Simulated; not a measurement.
**GeS: valence-band photoemission**

Wanted: projected DOS of GeS, weighted into photoemission and X-ray emission spectra, at several levels of theory.

What experiments report for this system:
- Band energy, separation of the valence valley along Gamma-Y from the VBM (magnitude, approximate): 0.5 eV (ARPES, 27 eV photons; freshly cleaved single crystal; 93 K; read off the ARPES map at a single photon energy (27 eV); out-of-plane dispersion shifts the bands). “Unraveling electronic structure of GeS through ARPES and its correlation with anisotropic optical and transport behavior”, 2024, arxiv:2405.14817.

Main program and level: unnamed code; DFT, PBE, plane-wave PAW, default files, scalar-relativistic, in the first sound run; inputs show where later runs differ.

## Step 1: Starting point

It takes space group Pnma (No. 62, orthorhombic). The conventional cell has a = 10.481 Å, b = 3.646 Å, c = 4.299 Å, α = 90.00°, β = 90.00°, γ = 90.00°. Ge has 3 S at 2.44 to 2.45 Å nearest. Nearest to S lie 3 Ge at 2.44 to 2.45 Å. Farther neighbours and most contacts between anions are not listed.

## Step 2: The base run

First the ground state, then the DOS by atom and shell, which the cross sections turn into spectra. The DOS is taken on a denser mesh than the density.

Input file input.yaml:

```yaml
crystal:
  lattice:
    - [10.481, 0.0, 0.0]
    - [0.0, 3.646, 0.0]
    - [0.0, 0.0, 4.299]
  atoms:
    - { symbol: Ge, position: [0.8779, 0.75, 0.8723] }
    - { symbol: Ge, position: [0.6221, 0.25, 0.3723] }
    - { symbol: Ge, position: [0.3779, 0.75, 0.6277] }
    - { symbol: Ge, position: [0.1221, 0.25, 0.1277] }
    - { symbol: S, position: [0.1505, 0.75, 0.4977] }
    - { symbol: S, position: [0.3495, 0.25, 0.9977] }
    - { symbol: S, position: [0.6505, 0.75, 0.0023] }
    - { symbol: S, position: [0.8495, 0.25, 0.5023] }
kpoints:
  mp_grid: { grid: [4, 6, 6] }
  band_path:
    path:
      - [0.0, 0.0, 0.0]
      - [0.5, 0.0, 0.0]
      - [0.5, 0.5, 0.0]
      - [0.0, 0.5, 0.0]
      - [0.0, 0.0, 0.0]
      - [0.0, 0.0, 0.5]
      - [0.5, 0.0, 0.5]
      - [0.5, 0.5, 0.5]
      - [0.0, 0.5, 0.5]
      - [0.0, 0.0, 0.5]
    npoints: 10
scf:
  occupations: { method: fermi_dirac, width: 0.02 }
  n_extra_bands: 20
hamiltonian:
  xc: pbe
  pseudopotentials: { kind: paw }
output:
  forces: true
  stress: true
  dos:
    projected: true
    de: 0.05
    e_range: [-36, 12]
    nscf_kmesh: { grid: [4, 12, 10] }
  fatbands: true
```

On the command line:

```sh
$ dft run input.yaml --threads 2 --pin off --max-ram 4096MiB --backend cpu --events-out ev --progress --plain --runs-dir out
```

Numbers of over 12 decimals in the logs are rounded to 6 here.

Output:

```text
scf.n_extra_bands = 20 over 40 filled bands (N_el = 80.0): the run solves 60 bands
Engine: dft, aarch64-unknown-linux-gnu
Pseudopotentials: kind: paw
Pseudopotential: Ge, paw, valence charge 14, recommended cutoff 420 eV (normal), Ge.paw
Pseudopotential: S, paw, valence charge 6, recommended cutoff 420 eV (normal), S.paw
Functional definition: PBE
  parameter kappa = 0.804
  parameter beta = 0.066725
  exchange = pbe_x(kappa = kappa, mu = beta*pi^2/3)
  correlation = pbe_c(beta = beta)
Crystal: 8 atoms, lattice volume = 164.281 Å³
Basis set: ecut = 420 eV, 3225 PW (Γ), exchange–correlation on 144×50×60 points (8 copies of the dense FFT grid, shifted against one another)
Bands: 60, of which v1, the nominal top of the filled ones, is band 40 counted from 1 (39 counted from 0)
Symmetry: 8 space group operations
Space group: Pnma (ITA 62), of the structure as read, at distance tolerance 5.5e-5 Å
k-points: 48 of 144
Non-local potential: Ge, projectors of the file, l = 0: 2, l = 1: 2, l = 2: 3, l = 3: 1
Non-local potential: S, projectors of the file, l = 0: 2, l = 1: 2, l = 2: 2
PAW form: soft (Blöchl's): semilocal exchange-correlation on the pseudo side does not see the compensation charge
PAW one-centre angular grid: Ge, 590 points (default); XC on 64 Gauss nodes
PAW one-centre angular grid: S, 110 points (default); XC on 64 Gauss nodes
Initial density: superposition of atomic densities (neutral atoms: chi_scale 0, normalization atom), corrected by the library's trained network
Initial wavefunctions: pseudopotential atomic-orbital guess
Functional: x = pbe(κ = 0.804, μ = 0.219515), c = pbe(β = 0.066725)
SCF iter   1: F=—  HF=-20790.271481 eV  |F-HF|=—  |Δ(HF+E_count)|=         —  Δρ=1.93e-3  dr2=1.03e-2  ethr=1.77e-3  ⟨swp⟩=6.0  Hψ=11861  notcnv=0  defer=184
preconditioner: auto → Resta (q_TF=auto, 2.420 Å⁻¹)  ε∞=2.5  [insulator: Δε(μ)=1.106 eV  Ē_g=20.867 eV  σ=0.020 eV  W_gap=1.00  n_scr=44 (ndim 8)  ℏωp=25.9 eV  f_vac=0.000  D(μ)=0.00/eV (n_scr^D=0)  ε∞_Penn≈2.5]
SCF iter   2: F=—  HF=-20790.267902 eV  |F-HF|=—  |Δ(HF+E_count)|=   3.58e-3  Δρ=9.36e-4  dr2=2.07e-3  ethr=1.29e-5  ⟨swp⟩=2.0  Hψ=4189  notcnv=0  defer=637
SCF iter   3: F=—  HF=-20790.268009 eV  |F-HF|=—  |Δ(HF+E_count)|=   1.07e-4  Δρ=2.18e-4  dr2=9.77e-5  ethr=2.58e-6  ⟨swp⟩=2.0  Hψ=2952  notcnv=0  defer=637
SCF iter   4: F=—  HF=-20790.268335 eV  |F-HF|=—  |Δ(HF+E_count)|=   3.26e-4  Δρ=5.22e-5  dr2=4.14e-6  ethr=1.22e-7  ⟨swp⟩=3.0  Hψ=4162  notcnv=0  defer=637
SCF iter   5: F=—  HF=-20790.268335 eV  |F-HF|=—  |Δ(HF+E_count)|=   2.78e-7  Δρ=1.87e-5  dr2=4.60e-7  ethr=5.17e-9  ⟨swp⟩=2.0  Hψ=4162  notcnv=0  defer=637
SCF iter   6: F=-20790.268335 eV  HF=-20790.268335 eV  |F-HF|=9.98e-9  |Δ(HF+E_count)|=   2.01e-7  Δρ=5.35e-6  dr2=3.39e-8  ethr=1.25e-10  ⟨swp⟩=10.9  Hψ=13728  notcnv=0
SCF 1 converged in 6 iterations: F = -20790.268335 eV  dr2 = 3.39e-8
  greatest PAW one-centre occupation: 0.998 electrons in one spin orbital (limit 2), on the Ge atom at site 3 (counted from 0), in its partial waves of l = 2
NSCF: frozen V_eff on 91 k-points
NSCF: frozen V_eff on 126 k-points
SCF converged after 6 iterations
Free energy (F): -20790.268335 eV
Harris-Foulkes:  -20790.268335 eV  (|F-HF|=9.98e-9)
Internal energy: -20790.268335 eV  (E = F + TS)
E sigma→0 (E₀):  -20790.268335 eV
Fermi energy:    8.134013 eV
--- Per-component energies (eV) ---
  E_band       = -599.448627
  E_kinetic    = 865.480636
  E_local      = -10258.046640  (includes V_loc(G=0)·N_el)
  E_nonlocal   = 1772.360653
  E_hartree    = 4431.819911
  E_xc         = -689.927800
  E_vxc        = -606.252476  (∫ρ·V_xc dr)
  E_paw        = -10461.879902  (= ΣΔE_a)
  E_vpaw       = -1236.639917  (= ΣTr[D̂ρ^β])
  E_aug_tail   = 0.001344  (compensation charges beyond the density's cutoff)
  E_ewald      = -6450.076537
  E_smearing   = -0.000000  (= −TS)
  E_closure    = -0.000000  (closes the sum)
  Σ components = -20790.268335   (vs F -20790.268335, Δ=0.00e0)
--- Forces (eV/Å), atoms counted from 1 ---
  atom   1  Ge     0.10355888     0.00000000     0.11221967
  atom   2  Ge    -0.10355888     0.00000000     0.11221967
  atom   3  Ge     0.10355888    -0.00000000    -0.11221967
  atom   4  Ge    -0.10355888    -0.00000000    -0.11221967
  atom   5  S     -0.05687450     0.00000000     0.11397412
  atom   6  S      0.05687450     0.00000000     0.11397412
  atom   7  S     -0.05687450    -0.00000000    -0.11397412
  atom   8  S      0.05687450    -0.00000000    -0.11397412
  max |Σ_I F_I| component: 3.47e-17 eV/Å
--- Stress (GPa, compression-positive) ---
        2.197022       0.000000      -0.000000
        0.000000       2.609609      -0.000000
       -0.000000      -0.000000       2.412588
  P = ⅓ Tr σ = 2.4064 GPa (24.064 kbar)
--- Band table (eV; the first three rows and the last of 48) ---
  k-point 0: bands = [... 36 lower, 5.8986, 6.7171, 6.7244, 7.5650, 8.6938, 10.1415, 10.3472, 10.6165, ... 16 higher]
  k-point 1: bands = [... 36 lower, 5.9853, 6.2575, 7.1528, 7.4569, 8.8331, 9.9523, 10.3689, 10.4340, ... 16 higher]
  k-point 2: bands = [... 36 lower, 5.9719, 7.0998, 7.1671, 7.5387, 9.1539, 9.4736, 9.6893, 10.1480, ... 16 higher]
  k-point 47: bands = [... 36 lower, 6.1297, 6.1297, 6.1297, 6.1297, 10.4084, 10.4084, 10.4084, 10.4084, ... 16 higher]
```

The job ended after 54 s (2 threads of Arm Neoverse V2, shared host; peak memory 0.79 GiB).

Reading the cycles: dr2 is the Hartree energy of the density residual (eV), the measure of convergence; HF is the Harris–Foulkes estimate of the energy, which meets the free energy F at convergence.

Numbers from this step:

* free energy: -20790.2683 eV
* Fermi energy: 8.134 eV
* symmetry operations: 8
* pressure: 2.406 GPa
* gap on the k-mesh: 1.129 eV
* zero of energy: valence-band maximum
* share of occupied states in no projected shell: 0.0035 of the occupied states in the window
* gap on the path: 1.125 eV
* least direct gap on the path: 1.129 eV
* valence top on path: 0.0037 eV

Electronic bands along the path, in eV, zero at the valence-band maximum; v1 is the highest filled band, c1 the lowest empty one:

```csv
point,v4,v3,v2,v1,c1,c2,c3,c4
Γ,-1.67,-0.85,-0.84,0.00,1.13,2.58,2.78,3.05
halfway,-1.73,-1.43,-0.68,-0.09,1.77,2.47,2.62,2.94
X,-1.91,-1.91,-0.36,-0.36,2.42,2.42,2.62,2.62
halfway,-1.72,-1.72,-0.44,-0.44,1.87,1.87,2.94,2.94
S,-1.48,-1.48,-1.48,-1.48,1.84,1.84,1.84,1.84
halfway,-1.48,-1.48,-1.29,-1.29,1.68,1.68,1.72,1.72
Y,-1.45,-1.45,-1.11,-1.11,1.56,1.56,1.60,1.60
halfway,-1.86,-0.80,-0.59,-0.34,1.55,1.59,2.35,2.99
Γ,-1.67,-0.85,-0.84,0.00,1.13,2.58,2.78,3.05
halfway,-1.61,-1.04,-0.26,-0.08,1.53,1.90,2.46,2.80
Z,-0.95,-0.95,-0.18,-0.18,1.73,1.73,2.61,2.61
halfway,-0.81,-0.81,-0.20,-0.20,1.71,1.71,2.52,2.52
U,-0.73,-0.73,-0.21,-0.21,1.71,1.71,2.47,2.47
halfway,-1.48,-1.48,-1.16,-1.16,3.00,3.00,3.66,3.66
R,-1.44,-1.44,-1.44,-1.44,2.84,2.84,2.84,2.84
halfway,-1.87,-1.87,-1.32,-1.32,2.94,2.94,3.13,3.13
T,-2.17,-2.17,-1.38,-1.38,3.16,3.16,3.33,3.33
halfway,-1.51,-1.51,-0.67,-0.67,2.08,2.08,3.58,3.58
Z,-0.95,-0.95,-0.18,-0.18,1.73,1.73,2.61,2.61
```

Of the projections kept (Ge s, Ge p, S s, S p, not projected), the largest for each band there; the rest of the weight can lie on other orbitals:

```csv
point,v4,v3,v2,v1,c1,c2,c3,c4
Γ,S p 0.83,S p 0.60,S p 0.71,S p 0.65,Ge p 0.68,Ge p 0.50,Ge p 0.41,Ge p 0.62
X,S p 0.81,S p 0.81,S p 0.70,S p 0.70,Ge p 0.55,Ge p 0.55,Ge p 0.43,Ge p 0.43
S,Ge p 0.36,Ge p 0.36,Ge p 0.36,Ge p 0.36,Ge p 0.48,Ge p 0.48,Ge p 0.48,Ge p 0.48
Y,S p 0.39,S p 0.39,S p 0.46,S p 0.46,Ge p 0.57,Ge p 0.57,Ge p 0.41,Ge p 0.41
Γ,S p 0.83,S p 0.60,S p 0.71,S p 0.65,Ge p 0.68,Ge p 0.50,Ge p 0.41,Ge p 0.62
Z,S p 0.44,S p 0.44,S p 0.48,S p 0.48,Ge p 0.61,Ge p 0.61,Ge p 0.51,Ge p 0.51
```

The DOS has structure finer than the step of the table below, so its rows give means over 1 eV, whole bins alone (the curve runs from -25.9 to 8.45 eV). Peaks (eV: height): total -24.4: 400; S 3p -3.6: 3.71, -2.8: 4.21, -2.3: 5.41, -1.2: 3.80; Ge 4p -4.1: 1.61, -1.2: 1.64, 2.7: 4.10, 3.5: 4.07; Ge 4s -13.0: 0.470, -8.2: 3.20, -7.5: 1.87, -0.6: 1.17; S 3s -12.6: 8.12.

The DOS by E, zero at the valence-band maximum; means over each step; values in states/eV/cell:

```csv
E (eV),total,S 3p,Ge 4p,Ge 4s,S 3s,Ge 3d
-25,0,0,0,0,0,0
-24,40.0,0.0147,0.00281,2.7e-4,0.00979,40.0
-23,0,0,0,0,0,0
-22,0,0,0,0,0,0
-21,0,0,0,0,0,0
-20,0,0,0,0,0,0
-19,0,0,0,0,0,0
-18,0,0,0,0,0,0
-17,0,0,0,0,0,0
-16,0,0,0,0,0,0
-15,0.0605,8.4e-4,0.00487,0.0174,0.0374,0
-14,2.08,0.0583,0.366,0.381,1.27,9.6e-4
-13,4.95,0.0872,0.788,0.374,3.68,0.00759
-12,0.910,0.00639,0.118,0.0298,0.752,0.00179
-11,0,0,0,0,0,0
-10,0,0,0,0,0,0
-9,1.00,0.313,0.0520,0.584,0.0485,0
-8,4.24,1.28,0.232,2.42,0.294,0.00108
-7,1.84,0.578,0.118,0.872,0.264,7.4e-4
-6,0.830,0.235,0.0887,0.355,0.149,0
-5,2.79,1.57,0.946,0.176,0.0875,0.00126
-4,4.93,3.13,1.50,0.180,0.0968,0.00304
-3,5.19,3.57,1.28,0.188,0.0968,0.00327
-2,5.20,3.56,1.13,0.383,0.0610,0.00293
-1,4.69,2.59,1.08,0.883,0.0652,0.00121
0,1.28,0.744,0.181,0.325,0.00951,0
1,0.221,0.0353,0.133,0.0184,0.0239,0
2,3.83,0.758,2.24,0.274,0.319,6.5e-4
3,6.01,1.35,3.58,0.190,0.269,9.3e-4
4,5.73,1.27,3.48,0.0996,0.152,6.9e-4
5,4.90,1.15,2.76,0.0705,0.116,5.3e-4
6,2.90,0.694,1.54,0.0436,0.0713,0
7,3.04,0.291,0.555,0.0221,0.0231,0
```

Simulated valence spectra by photon energy, shown to 13 eV, since a deeper line would dwarf them at some energies; the 100 % can be that line's tail at the edge; this run's widths, added to any smearing of the DOS itself: Gaussian 0.1 eV, Lorentzian 0.2 eV plus 0.08 an eV of depth. Table of intensity by binding energy, zero at the valence-band maximum; values in % of the maximum within 13 eV:

```csv
binding energy (eV),21.2 eV,40.8 eV,150 eV,1486.7 eV,5950 eV
-1,2.70,3.56,7.40,4.58,2.93
0,16.5,18.9,22.2,19.0,17.4
1,73.6,78.3,76.7,73.5,67.0
2,87.2,87.8,87.9,67.1,45.5
3,89.2,88.4,88.2,66.9,41.7
4,78.2,77.1,76.9,62.0,40.3
5,44.2,46.0,48.3,42.8,32.4
6,13.2,21.4,26.8,29.6,32.3
7,15.3,30.0,35.5,45.5,56.4
8,22.8,45.4,50.7,72.9,98.1
9,9.19,20.1,29.2,33.6,41.0
10,2.50,9.40,20.9,17.0,15.3
11,1.27,12.0,24.5,21.3,18.0
12,-,32.7,42.7,53.0,50.4
```

Maxima picked by a test of local sharpness, so broad peaks and shoulders can be missing; peaks within 0.45 eV of a curve's cut are left out. Valence peaks, by row:

```csv
photon energy (eV),binding energy (eV),height (% of the maximum within 13 eV),main shell,its share (%)
21.2,8.076,22.97,S 3p,87.86
21.2,3.576,84.26,S 3p,77.58
21.2,2.276,100,S 3p,83.53
21.2,1.126,77.93,S 3p,77.83
40.8,24.38,286.2,Ge 3d,99.81
40.8,12.78,63.55,S 3s,83.79
40.8,8.076,45.82,S 3p,44.44
40.8,3.526,83.17,S 3p,79.34
40.8,2.276,100,S 3p,84.17
40.8,1.126,82.32,S 3p,74.24
150,24.38,2565,Ge 3d,99.98
150,12.83,68.59,S 3s,58.55
150,8.126,51.22,S 3p,39.86
150,3.526,82.89,S 3p,79.94
150,2.276,100,S 3p,84.51
150,1.126,80.38,S 3p,76.34
1487,24.38,977.8,Ge 3d,99.93
1487,12.78,100,S 3s,77.4
1487,8.126,73.76,Ge 4s,63.52
1487,3.576,65.2,S 3p,51.06
1487,2.276,72.79,S 3p,58.45
1487,1.126,76.49,S 3p,40.38
5950,24.38,174.1,Ge 3d,99.58
5950,12.78,100,S 3s,81.19
5950,8.126,99.68,Ge 4s,83.62
5950,3.626,41.68,Ge 4p,36.5
5950,2.826,42.26,Ge 4p,33.29
5950,1.076,68.57,Ge 4s,60.41
```

Shapes are the site's partial DOS without matrix elements, which overweights lines from ligand s bands. Table of intensity by emission energy less the core level's binding energy, zero at the valence-band maximum; read off at these points; 7 of 10 lines; values in % of the unpolarised maximum:

```csv
emission energy less the core level's binding energy (eV),Ge K-beta valence,"Ge K-beta valence, E along x","Ge K-beta valence, E along y","Ge K-beta valence, E along z",Ge L3-N1,S K-beta,"S K-beta, E along x"
-25.0,1.04,1.06,1.05,1.01,0.481,0.266,0.261
-24.0,1.18,1.20,1.19,1.15,0.552,0.297,0.291
-23.0,1.35,1.37,1.36,1.31,0.638,0.276,0.271
-22.0,1.57,1.59,1.58,1.53,0.750,0.276,0.273
-21.0,1.86,1.89,1.89,1.82,0.901,0.299,0.295
-20.0,2.28,2.31,2.32,2.22,1.11,0.336,0.332
-19.0,2.90,2.93,2.94,2.81,1.41,0.389,0.384
-18.0,3.85,3.89,3.91,3.74,1.90,0.462,0.455
-17.0,5.46,5.54,5.54,5.30,2.77,0.569,0.561
-16.0,8.48,8.65,8.56,8.25,4.66,0.751,0.740
-15.0,14.3,14.5,14.5,13.9,9.52,1.15,1.13
-14.0,22.9,22.4,24.0,22.2,17.1,1.90,1.84
-13.0,27.7,25.9,31.2,26.0,18.7,2.40,2.28
-12.0,22.7,21.0,26.4,20.6,13.6,2.26,2.18
-11.0,15.9,15.2,17.8,14.6,12.6,2.73,2.63
-10.0,14.1,14.3,14.7,13.3,22.1,4.96,4.77
-9.0,17.0,18.2,16.7,16.3,60.2,13.7,13.0
-8.0,22.3,24.3,21.4,21.2,99.9,24.5,22.7
-7.0,28.2,30.6,27.2,26.8,70.2,20.5,20.0
-6.0,42.4,44.1,42.6,40.5,39.3,20.7,21.2
-5.0,71.0,69.8,74.9,68.3,24.9,45.7,45.6
-4.0,95.1,89.7,103,93.2,20.9,77.9,74.1
-3.6,99.0,92.8,106,98.7,20.8,86.2,81.5
-3.3,100.0,94.3,104,101,21.1,91.1,86.9
-3.0,99.5,95.5,100,103,21.9,95.6,92.5
-2.8,98.7,96.5,96.4,103,22.9,98.2,95.9
-2.0,91.9,102,73.4,100,33.5,92.8,93.5
-1.7,88.0,103,63.7,97.0,39.9,84.9,88.3
-1.0,73.8,95.6,43.4,82.4,50.9,70.5,82.5
0.0,42.7,57.4,23.2,47.5,29.0,30.7,37.5
1.0,20.9,27.0,12.8,22.9,7.45,7.30,8.34
```

Sums over each group's atoms; left-over states aren't shared out by site. Site centres, by row:

```csv
group,element,shell,occupied states,centre of occupied part (eV),centre up to the window's top (eV)
Ge1,Ge,4s,7.165,-6.633,-5.71
Ge1,Ge,4p,7.879,-4.875,0.9317
Ge1,Ge,3d,40,-24.35,-24.34
S5,S,3s,6.927,-11.84,-9.923
S5,S,3p,17.74,-3.483,-1.611
```

Window up to 8.4 eV. Shell moments, by row:

```csv
element,shell,occupied states an atom,centre of occupied part (eV),rms width of occupied part (eV),centre up to the window's top (eV),rms width up to the window's top (eV)
Ge,4s,1.791,-6.633,3.736,-5.71,4.603
Ge,4p,1.97,-4.875,4.024,0.9317,5.022
Ge,3d,9.999,-24.35,0.4352,-24.34,0.5051
S,3s,1.732,-11.84,2.943,-9.923,5.788
S,3p,4.434,-3.483,2.394,-1.611,3.972
```

Recipe: projected DOS times atomic cross section and asymmetry factor (unpolarised light, 45° from the beam), occupied states only, Fermi edge at 77 K, a Lorentzian width of 0.2 eV growing by 0.08 eV per eV of binding energy, and a resolution of 0.1 eV. Curves are cut 10 eV under the photon energy, above any shell that the free atom's threshold puts out of reach, or at the lower edge of the window: 11.2 eV at 21.2 eV, 25.9 eV at 40.8 eV, 25.9 eV at 150 eV, 25.9 eV at 1486.7 eV and 25.9 eV at 5950 eV. Matrix elements of the solid and inelastic losses aren't modelled, nor non-dipole terms, which matter above 3 keV.

How the area divides among the shells (%):

```csv
shell,21.2 eV,40.8 eV,150 eV,1486.7 eV,5950 eV
Ge 4s,0.1,4.1,0.6,5.0,26.2
Ge 4p,20.2,4.3,0.4,2.8,6.8
Ge 3d,0.0,57.7,93.3,81.0,42.6
S 3s,0.0,10.6,1.4,6.3,19.6
S 3p,79.7,23.4,4.2,4.8,4.7
```

At this level the gap is 1.13 eV on the path.

(Continued in part 2 of 3.)

[Logs are printed without paths, hosts, clocks, repeated set-up lines and the standing remarks that a program may print on its own settings, such as how far it seeks lower states.]

[Hosts, paths, dates, database ids (printed as entryN), source tags and the programs' standing remarks are cut or masked in the printed files.]

[Maps of the electrostatic potential energy from the program leave out the sawtooth potential of an applied field or a dipole correction, so their vacuum need not be flat; work functions include it.]

[Peak lists hold at most the 14 tallest peaks of each spectrum; further lines can be left out.]
